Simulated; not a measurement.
**Optical response of a layer of CrBr2 (model structure)**

Aim: how much light one layer of CrBr2 (model structure) absorbs, and at which energies. The cell was made here by substitution or stacking, whether or not such a phase is known.

Calculated with an electronic-structure code; DFT, PBE+U, plane-wave PAW, default files, scalar-relativistic, independent-particle optical response without local fields.

**1. Set-up**

The cell holds 3 atoms: 2 Br and 1 Cr. Its edges and angles: a = 3.765 Å, b = 3.765 Å, c = 29.783 Å, α = 90.0°, β = 90.0°, γ = 120.0°. All I replaced by Br in a single layer of CrI2. Vacuum lies along c. The height across the vacuum is the one that the program set for its solve, not the one typed.

**2. Relaxation**

Spectra hang on bond lengths, so the cell is first brought to its minimum.

This step: DFT, PBE+U, plane-wave PAW, default files, scalar-relativistic, relaxation.

Contents of input.yaml:

```yaml
crystal:
  lattice:
    - [3.76483506, 0.0, 0.0]
    - [-1.88241753, 3.26044281, 0.0]
    - [0.0, 0.0, 19.25887992]
  atoms:
    - { symbol: Br, position: [0.0, 0.0, 0.42233181] }
    - { symbol: Br, position: [0.66666667, 0.33333333, 0.57766819] }
    - { symbol: Cr, position: [0.33333333, 0.66666667, 0.49974638], spin: 3.0 }
  periodic: [true, true, false]
magnetization:
  spin_polarized: true
kpoints:
  mp_grid: { grid: [8, 8, 1] }
scf:
  occupations: { method: fermi_dirac, width: 0.05 }
hamiltonian:
  xc: pbe
  pseudopotentials: { kind: paw }
  hubbard: [{ species: Cr, l: d, u_eff: 3.7 }]
output:
  forces: true
  stress: true
relax:
  f_tol: 0.02
  max_steps: 50
  cell: {}
```

Started as:

```sh
dft run input.yaml --threads 4 --pin off --max-ram 8192MiB --backend cpu --events-out ev --progress --plain --runs-dir out
```

Numbers of over 12 decimals in the logs are rounded to 6 here.

What it wrote:

```text
Warning: crystal.periodic: the lattice vector that does not repeat stood 0.000° off the slab's normal, 19.259 Å along it as the deck builds it. The run solves the slab on a vector along the normal, 29.783 Å long, with every atom where it was (on the deck's vector they left 16.27 Å outside them, and the widest stretch free of ions among them is 1.50 Å). A fractional position that the run reports is one of the run's ce [...]
crystal.periodic: the lattice vector that does not repeat stood 0.000° off the slab's normal, 19.259 Å along it as the deck builds it. The run solves the slab on a vector along the normal, 29.783 Å long, with every atom where it was (on the deck's vector they left 16.27 Å outside them, and the widest stretch free of ions among them is 1.50 Å). A fractional position that the run reports is one of the run's cell, which [...]
Br: projections on atomic orbitals take those of the free atom [Ar 3d10] 4s2 4p5, of charge +0.00 (hamiltonian.pseudopotentials.projection_atoms); the dataset's partial waves leave at most 2.8e-6 of an orbital's norm unspanned inside its sphere
Cr: projections on atomic orbitals take those of the free atom [Ne] 3s2 3p6 3d5 4s1, of charge +0.00 (hamiltonian.pseudopotentials.projection_atoms); the dataset's partial waves leave at most 7.0e-7 of an orbital's norm unspanned inside its sphere
Engine: dft, x86_64-unknown-linux-gnu
Pseudopotentials: kind: paw
Pseudopotential: Br, paw, valence charge 7, recommended cutoff 420 eV (normal), Br.paw
Pseudopotential: Cr, paw, valence charge 14, recommended cutoff 420 eV (normal), Cr.paw
Functional definition: PBE
  parameter kappa = 0.804
  parameter beta = 0.066725
  exchange = pbe_x(kappa = kappa, mu = beta*pi^2/3)
  correlation = pbe_c(beta = beta)
Crystal: 3 atoms, lattice volume = 365.590 Å³
Basis set: ecut = 420 eV, 7143 PW (Γ), exchange–correlation on 54×54×400 points (8 copies of the dense FFT grid, shifted against one another)
Bands: 20, of which v1, the nominal top of the filled ones, is band 14 counted from 1 (13 counted from 0)
Symmetry: 6 space group operations
Space group: P3m1 (ITA 156), of the structure as read, at distance tolerance 7.2e-5 Å
Magnetic group: BNS 156.49 (UNI 1279), of the structure as read, at distance tolerance 7.2e-5 Å
k-points: 10 of 64 (time reversal used)
Non-local potential: Br, projectors of the file, l = 0: 2, l = 1: 2, l = 2: 2
Non-local potential: Cr, projectors of the file, l = 0: 3, l = 1: 2, l = 2: 3, l = 3: 1
PAW form: soft (Blöchl's): semilocal exchange-correlation on the pseudo side does not see the compensation charge
PAW one-centre angular grid: Br, 110 points (default); XC on 64 Gauss nodes
PAW one-centre angular grid: Cr, 590 points (default); XC on 64 Gauss nodes
Initial density: superposition of atomic densities (neutral atoms: chi_scale 0, normalization atom)
Starting moments: Σ|m| = 3 μB on 1 of 3 sites
Initial wavefunctions: pseudopotential atomic-orbital guess
Functional: x = pbe(κ = 0.804, μ = 0.219515), c = pbe(β = 0.066725)
SCF iter   1: F=—  HF=-8944.161687 eV  |F-HF|=—  |Δ(HF+E_count)|=         —  Δρ=2.73e-2 (↑9.24e-3 ↓2.73e-2)  dr2=2.88e0  dr2_m=9.25e-1  M=4.000 μB ∫|m|=4.064 μB  β_m=1.00  ethr=3.10e-3  ⟨swp⟩=15.0  Hψ=3539  notcnv=0
preconditioner: auto → none  [metal: Δε(μ)=0.027 eV  Ē_g=10.307 eV  σ=0.050 eV  W_gap=0.13  n_scr=16 (ndim 8)  ℏωp=8.7 eV  f_vac=0.765  D(μ)=4.17/eV (n_scr^D=12)  sad-step TF]
SCF iter   2: F=—  HF=-8944.046486 eV  |F-HF|=—  |Δ(HF+E_count)|=   1.15e-1  Δρ=7.68e-3 (↑4.97e-3 ↓7.68e-3)  dr2=3.56e-1  dr2_m=7.86e-2  M=4.000 μB ∫|m|=4.254 μB  β_m=1.00  ethr=3.10e-3  ⟨swp⟩=3.4  Hψ=984  notcnv=0  defer=24
SCF iter   3: F=—  HF=-8944.154903 eV  |F-HF|=—  |Δ(HF+E_count)|=   1.08e-1  Δρ=3.29e-3 (↑3.29e-3 ↓2.56e-3)  dr2=4.61e-2  dr2_m=1.05e-2  M=4.000 μB ∫|m|=4.349 μB  β_m=1.00  ethr=1.27e-3  ⟨swp⟩=2.9  Hψ=728  notcnv=0  defer=24
SCF iter   4: F=—  HF=-8944.269564 eV  |F-HF|=—  |Δ(HF+E_count)|=   1.15e-1  Δρ=8.16e-4 (↑8.16e-4 ↓7.25e-4)  dr2=4.14e-3  dr2_m=3.97e-4  M=4.000 μB ∫|m|=4.382 μB  β_m=1.00  ethr=1.65e-4  ⟨swp⟩=3.0  Hψ=828  notcnv=0  defer=24
SCF iter   5: F=—  HF=-8944.347780 eV  |F-HF|=—  |Δ(HF+E_count)|=   7.82e-2  Δρ=5.07e-4 (↑5.07e-4 ↓2.39e-4)  dr2=1.88e-3  dr2_m=2.80e-4  M=4.000 μB ∫|m|=4.402 μB  β_m=0.30  ethr=1.48e-5  ⟨swp⟩=3.1  Hψ=939  notcnv=0  defer=24
Mixer restart at iter 5: flushing history
spin-set hold released at iteration 5 (site moments contracting): the magnetisation degrees of freedom join the quasi-Newton model from the next iteration; the mixer history was flushed
SCF iter   6: F=—  HF=-8944.389221 eV  |F-HF|=—  |Δ(HF+E_count)|=   4.14e-2  Δρ=3.82e-4 (↑3.82e-4 ↓2.72e-4)  dr2=8.70e-4  dr2_m=2.71e-4  M=4.000 μB ∫|m|=4.406 μB  β_m=0.65  ethr=6.72e-6  ⟨swp⟩=2.2  Hψ=759  notcnv=0  defer=24
SCF iter   7: F=—  HF=-8944.460870 eV  |F-HF|=—  |Δ(HF+E_count)|=   7.16e-2  Δρ=1.84e-3 (↑1.84e-3 ↓7.79e-4)  dr2=1.85e-1  dr2_m=1.71e-3  M=4.000 μB ∫|m|=4.447 μB  β_m=0.42  ethr=3.11e-6  ⟨swp⟩=4.8  Hψ=1416  notcnv=0  defer=24  recentre
SCF iter   8: F=—  HF=-8944.431331 eV  |F-HF|=—  |Δ(HF+E_count)|=   2.95e-2  Δρ=2.30e-4 (↑2.30e-4 ↓1.99e-4)  dr2=6.72e-5  dr2_m=1.48e-4  M=4.000 μB ∫|m|=4.427 μB  β_m=0.51  ethr=3.11e-6  ⟨swp⟩=4.2  Hψ=1396  notcnv=0  defer=24
SCF iter   9: F=—  HF=-8944.431392 eV  |F-HF|=—  |Δ(HF+E_count)|=   6.05e-5  Δρ=1.15e-4 (↑4.22e-5 ↓1.15e-4)  dr2=1.10e-4  dr2_m=1.62e-5  M=4.000 μB ∫|m|=4.427 μB  β_m=0.49  ethr=2.40e-7  ⟨swp⟩=3.5  Hψ=789  notcnv=0  defer=24
SCF iter  10: F=—  HF=-8944.431393 eV  |F-HF|=—  |Δ(HF+E_count)|=   1.25e-6  Δρ=1.28e-4 (↑1.28e-4 ↓3.56e-5)  dr2=5.36e-5  dr2_m=2.21e-5  M=4.000 μB ∫|m|=4.430 μB  β_m=0.43  ethr=2.40e-7  ⟨swp⟩=2.6  Hψ=635  notcnv=0  defer=24
SCF iter  11: F=—  HF=-8944.431387 eV  |F-HF|=—  |Δ(HF+E_count)|=   5.48e-6  Δρ=3.74e-5 (↑3.74e-5 ↓1.81e-5)  dr2=6.72e-6  dr2_m=2.42e-6  M=4.000 μB ∫|m|=4.429 μB  β_m=0.44  ethr=1.91e-7  ⟨swp⟩=2.2  Hψ=568  notcnv=0  defer=24
SCF iter  12: F=—  HF=-8944.431387 eV  |F-HF|=—  |Δ(HF+E_count)|=   3.46e-7  Δρ=1.15e-5 (↑1.15e-5 ↓4.88e-6)  dr2=4.32e-7  dr2_m=2.18e-7  M=4.000 μB ∫|m|=4.429 μB  β_m=0.70  ethr=2.40e-8  ⟨swp⟩=2.5  Hψ=640  notcnv=0  defer=24
SCF iter  13: F=-8944.431387 eV  HF=-8944.431387 eV  |F-HF|=2.67e-9  |Δ(HF+E_count)|=   2.24e-7  Δρ=2.17e-6 (↑2.17e-6 ↓8.68e-7)  dr2=1.54e-8  dr2_m=5.13e-9  M=4.000 μB ∫|m|=4.430 μB  ethr=3.57e-10  ⟨swp⟩=4.0  Hψ=1901  notcnv=0
SCF 1 converged in 13 iterations: F = -8944.431387 eV  dr2 = 1.54e-8
[...]
--- Forces (eV/Å), atoms counted from 1 ---
  atom   1  Br     0.00000000     0.00010932    -0.00030941
  atom   2  Br    -0.00000000    -0.00012902     0.00011505
  atom   3  Cr     0.00000000     0.00001965     0.00019416
  max |Σ_I F_I| component: 1.99e-7 eV/Å
--- 2D stress c σ (N/m, compression-positive) ---
        0.005718       0.000000      -0.000000
        0.000000       0.003565       0.000000
       -0.000000       0.000000       0.000000
  P = ½ c Tr σ = 0.0046 N/m
--- Band table (eV; the first three rows and the last of 42) ---
  k-point 0 ↑: bands = [... 10 lower, -8.4563, -7.8551, -7.8126, -7.4629, -7.3987, -5.9806, -4.4560, -2.4499, ... 2 higher]
  k-point 1 ↑: bands = [... 10 lower, -8.8125, -7.9794, -7.7864, -7.4239, -7.3550, -6.0964, -4.7000, -1.8993, ... 2 higher]
  k-point 2 ↑: bands = [... 10 lower, -9.2880, -8.1882, -7.8783, -7.5205, -7.4844, -6.1992, -4.8168, -0.9658, ... 2 higher]
  k-point 20 ↓: bands = [... 10 lower, -8.4639, -7.8562, -2.2876, -1.6730, -1.6431, -0.8828, -0.7838, 0.7024, ... 2 higher]
  the weakly bound empty levels are not read free of the cell's end (hubbard_term)
Occupation matrices written to <dir>
--- The result so far, ahead of a search for a lower minimum behind the relaxation; the run's own can be another ---
--- Relaxed structure (10 steps of the walk, 10 accepted, 3 SCFs on fresh bases) ---
  F+E_penalty+E_count = -8944.83723159 eV   max|allowed force component| = 3.093e-4 eV/Å   (the final SCF, on the basis selected at the relaxed cell)
  cell:  # Å, volume = 399.2089 Å³
    - [4.068013, -5.378712221511236e-18, 0]
    - [-2.034007, 3.294931, 0]
    - [0, 0, 29.783209]
  atoms:
    - { symbol: Br, position: [0.017627, 0.035254, 0.272914] }
    - { symbol: Br, position: [0.649039, 0.298077, 0.373613] }
    - { symbol: Cr, position: [0.333334, 0.666669, 0.323262] }
--- Search for a lower minimum behind the relaxation: the rows below count on from the relaxation's ---
Stability of the state it starts from, as read at its close in the collinear treatment: not read negative (Ritz values of 1 − χ₀K, real part plus size of imaginary part, from 1.0 to 1.0, by its mixing steps under the symmetry group of the SCF that read it); its run was given moments
iter 1 solved again at ethr=2.48e-6 eV; its pass at ethr=3.10e-3 eV (dr2=6.95e-4 eV) is discarded
SCF iter   1: F=—  HF=-8944.837258 eV  |F-HF|=—  |Δ(HF+E_count)|=         —  Δρ=1.14e-6 (↑1.14e-6 ↓1.10e-6)  dr2=7.01e-9  dr2_m=5.05e-10  M=4.000 μB ∫|m|=4.250 μB  β_m=0.30  ethr=2.48e-6  ⟨swp⟩=4.3  Hψ=10462  notcnv=0
eigensolver tolerance schedule: the retry pair's looser diagonalisation over-reported the residual by 99115.53 of it (diagonalisation noise at an unbounded share of the residual, at the tolerance the schedule requests for it); recorded, not acted on — ethr = c·dr2/N_el stays at c = 1.0e-1
preconditioner: auto → none  [insulator: Δε(μ)=1.164 eV  Ē_g=10.066 eV  σ=0.050 eV  W_gap=1.00  n_scr=16 (ndim 8)  ℏωp=8.3 eV  f_vac=0.771  D(μ)=0.00/eV (n_scr^D=0)  ε∞_Penn≈1.7]
SCF iter   2: F=—  HF=-8944.837232 eV  |F-HF|=—  |Δ(HF+E_count)|=   2.60e-5  Δρ=3.76e-7 (↑3.76e-7 ↓3.71e-7)  dr2=1.37e-9  dr2_m=3.40e-11  M=4.000 μB ∫|m|=4.250 μB  β_m=0.26  ethr=2.50e-11  ⟨swp⟩=6.9  Hψ=3753  notcnv=0
SCF iter   3: F=-8944.837232 eV  HF=-8944.837232 eV  |F-HF|=1.87e-10  |Δ(HF+E_count)|=  2.00e-10  Δρ=2.74e-7 (↑2.74e-7 ↓2.72e-7)  dr2=5.15e-10  dr2_m=1.63e-11  M=4.000 μB ∫|m|=4.250 μB  ethr=4.91e-12  ⟨swp⟩=1.0  Hψ=2316  notcnv=0
SCF 1 converged in 3 iterations: F = -8944.837232 eV  dr2 = 5.15e-10
iter 1 solved again at ethr=1.86e-12 eV; its pass at ethr=3.57e-6 eV (dr2=5.20e-10 eV) is discarded
SCF iter   1: F=—  HF=-8944.837232 eV  |F-HF|=—  |Δ(HF+E_count)|=         —  Δρ=2.74e-7 (↑2.74e-7 ↓2.73e-7)  dr2=5.20e-10  dr2_m=1.64e-11  M=4.000 μB ∫|m|=4.250 μB  ethr=1.86e-12  ⟨swp⟩=1.5  Hψ=11200  notcnv=0
SCF iter   2: F=—  HF=-8944.837232 eV  |F-HF|=—  |Δ(HF+E_count)|=   1.29e-7  Δρ=6.77e-6 (↑6.77e-6 ↓5.61e-6)  dr2=7.95e-7  dr2_m=1.49e-8  M=4.000 μB ∫|m|=4.250 μB  ethr=3.57e-6  ⟨swp⟩=1.0  Hψ=6462  notcnv=0
SCF iter   3: F=-8944.837232 eV  HF=-8944.837232 eV  |F-HF|=8.89e-9  |Δ(HF+E_count)|=   1.28e-7  Δρ=7.70e-7 (↑7.70e-7 ↓7.47e-7)  dr2=1.27e-8  dr2_m=2.74e-10  M=4.000 μB ∫|m|=4.250 μB  ethr=3.57e-10  ⟨swp⟩=1.0  Hψ=3005  notcnv=0
a single-point calculation of the run's input, under the relaxation's own `scf.mixing.negative_modes` where the relaxation goes by `scf.lower_state_search: light` itself or types `scf.max_iter`, was made at the relaxed geometry, from the density of the relaxation's final state, in 6 SCF iterations in all. It converged +0.0 meV from the relaxation's final energy, with moments (-0.05, -0.05, 3.62 Bohr magnetons, atom by atom), which does not count as lower, and the relaxation's result stands. No further magnetic order was relaxed to its end, and one can end lower (see `relax.adjacent_minimum`).
SCF converged after 8 iterations
Magnetization: 4.0000 μB (16.0000 up, 12.0000 down)
Absolute magnetization: 4.2489 μB (∫|ρ↑−ρ↓|, with the PAW one-centre terms)
Spin contamination: 0.0530 ħ² per cell (⟨S²⟩ above its minimum at these occupations)
Per-site moments (μB) at R_I (Å): [(-0.046810, 1.057883), (-0.046813, 1.057889), (3.616337, 1.057883)]
Free energy (F): -8944.837232 eV
Harris-Foulkes:  -8944.837232 eV  (|F-HF|=2.91e-11)
Internal energy: -8944.837231 eV  (E = F + TS)
E sigma→0 (E₀):  -8944.837231 eV
Entropy (-TS):   -0.000000 eV (-0.000 meV/atom)
Fermi energy:    -5.421922 eV
--- Per-component energies (eV) ---
  E_band       = -660.615991
  E_kinetic    = 605.507871
  E_local      = -34684.701247  (includes V_loc(G=0)·N_el)
  E_nonlocal   = 226.442514
  E_hartree    = 16924.189077
  E_xc         = -665.015607
  E_vxc        = -380.277406  (∫ρ·V_xc dr)
  E_hubbard    = 0.943711  (on-site DFT+U / exact-exchange correction)
  E_vhub       = -6.594520  (the Hubbard potential's part of the band-sum identity)
  E_paw        = -5693.450434  (= ΣΔE_a)
  E_vpaw       = -269.371761  (= ΣTr[D̂ρ^β])
  E_aug_tail   = 0.000359  (compensation charges beyond the density's cutoff)
  E_ewald      = 14341.246523
  E_smearing   = -0.000000  (= −TS)
  E_closure    = 0.000000  (closes the sum)
  Σ components = -8944.837232   (vs F -8944.837232, Δ=0.00e0)
--- Forces (eV/Å), atoms counted from 1 ---
  atom   1  Br     0.00000000     0.00010932    -0.00030941
  atom   2  Br    -0.00000000    -0.00012902     0.00011505
  atom   3  Cr     0.00000000     0.00001965     0.00019416
  max |Σ_I F_I| component: 1.99e-7 eV/Å
--- 2D stress c σ (N/m, compression-positive) ---
        0.005718       0.000000      -0.000000
        0.000000       0.003565       0.000000
       -0.000000       0.000000       0.000000
  P = ½ c Tr σ = 0.0046 N/m
--- Band table (eV; the first three rows and the last of 42) ---
  k-point 0 ↑: bands = [... 10 lower, -8.4563, -7.8551, -7.8126, -7.4629, -7.3987, -5.9806, -4.4560, -2.4499, ... 2 higher]
  k-point 1 ↑: bands = [... 10 lower, -8.8125, -7.9794, -7.7864, -7.4239, -7.3550, -6.0964, -4.7000, -1.8993, ... 2 higher]
  k-point 2 ↑: bands = [... 10 lower, -9.2880, -8.1882, -7.8783, -7.5205, -7.4844, -6.1992, -4.8168, -0.9658, ... 2 higher]
  k-point 20 ↓: bands = [... 10 lower, -8.4639, -7.8562, -2.2876, -1.6730, -1.6431, -0.8828, -0.7838, 0.7024, ... 2 higher]
  the weakly bound empty levels are not read free of the cell's end (hubbard_term)
--- Relaxed structure (10 steps of the walk, 10 accepted, 3 SCFs on fresh bases) ---
  F+E_penalty+E_count = -8944.83723159 eV   max|allowed force component| = 3.093e-4 eV/Å   (the final SCF, on the basis selected at the relaxed cell)
  cell:  # Å, volume = 399.2089 Å³
    - [4.068013, -5.378712221511236e-18, 0]
    - [-2.034007, 3.294931, 0]
    - [0, 0, 29.783209]
  atoms:
    - { symbol: Br, position: [0.017627, 0.035254, 0.272914] }
    - { symbol: Br, position: [0.649039, 0.298077, 0.373613] }
    - { symbol: Cr, position: [0.333334, 0.666669, 0.323262] }
```

Wall time 2.2 min (4 threads of Intel Xeon Platinum 8488C (Sapphire Rapids), shared host); peak memory 1.5 GiB.

With the open boundary the program solves in a cell lengthened to 29.8 Å along the normal; volumes below are of that cell.

Step by step:

```csv
step,energy less that of the first step (eV),largest force component (eV/Å),volume (Å³)
1,0.0000,0.4117,365.59
2,-0.0417,0.1736,375.67
3,-0.0557,0.0496,382.98
4,-0.0595,0.0053,390.47
5,-0.0596,0.0020,391.76
6*,-0.0605,0.0020,391.76
7,-0.2907,0.5467,391.76
8,-0.3929,0.0415,393.41
9,-0.3984,0.0518,394.72
10,-0.4054,0.0093,398.84
11*,-0.4058,0.0093,398.84
12,-0.4058,0.0003,399.21
13*,-0.4058,0.0003,399.21
13*,-0.4058,0.0003,399.21
```

Relaxation steps marked * repeat the geometry before them on a plane-wave basis chosen anew for their cell, so energy and pressure can jump there.

```csv
cell as run,before,after,change
a (Å),3.765,4.068,+8.1 %
b (Å),3.765,3.872,+2.9 %
γ (°),120.00,121.69,+1.4 %
```

The atoms that moved most (Å, along periodic axes as changes of fractional coordinates times the final cell, across vacuum about the mean position):

```csv
atom,dx,dy,dz,length
Br1,0.000,0.116,-0.005,0.116
Br2,0.000,-0.116,0.002,0.116
```

The relaxed structure:

```xyz
3
Lattice="4.0680 0.0000 0.0000 -2.0340 3.2949 0.0000 0.0000 0.0000 29.7832" Properties=species:S:1:pos:R:3
Br    0.0000    0.1162    8.1282
Br    2.0340    0.9821   11.1274
Cr    0.0000    2.1966    9.6278
```

The relaxation ends with a largest force component of 3.1e-4 eV/Å.

(Continued in part 2 of 2.)

[Logs are printed without paths, hosts, clocks, repeated set-up lines and the standing remarks that a program may print on its own settings, such as how far it seeks lower states.]

[Hosts, paths, dates, database ids (printed as entryN), source tags and the programs' standing remarks are cut or masked in the printed files.]
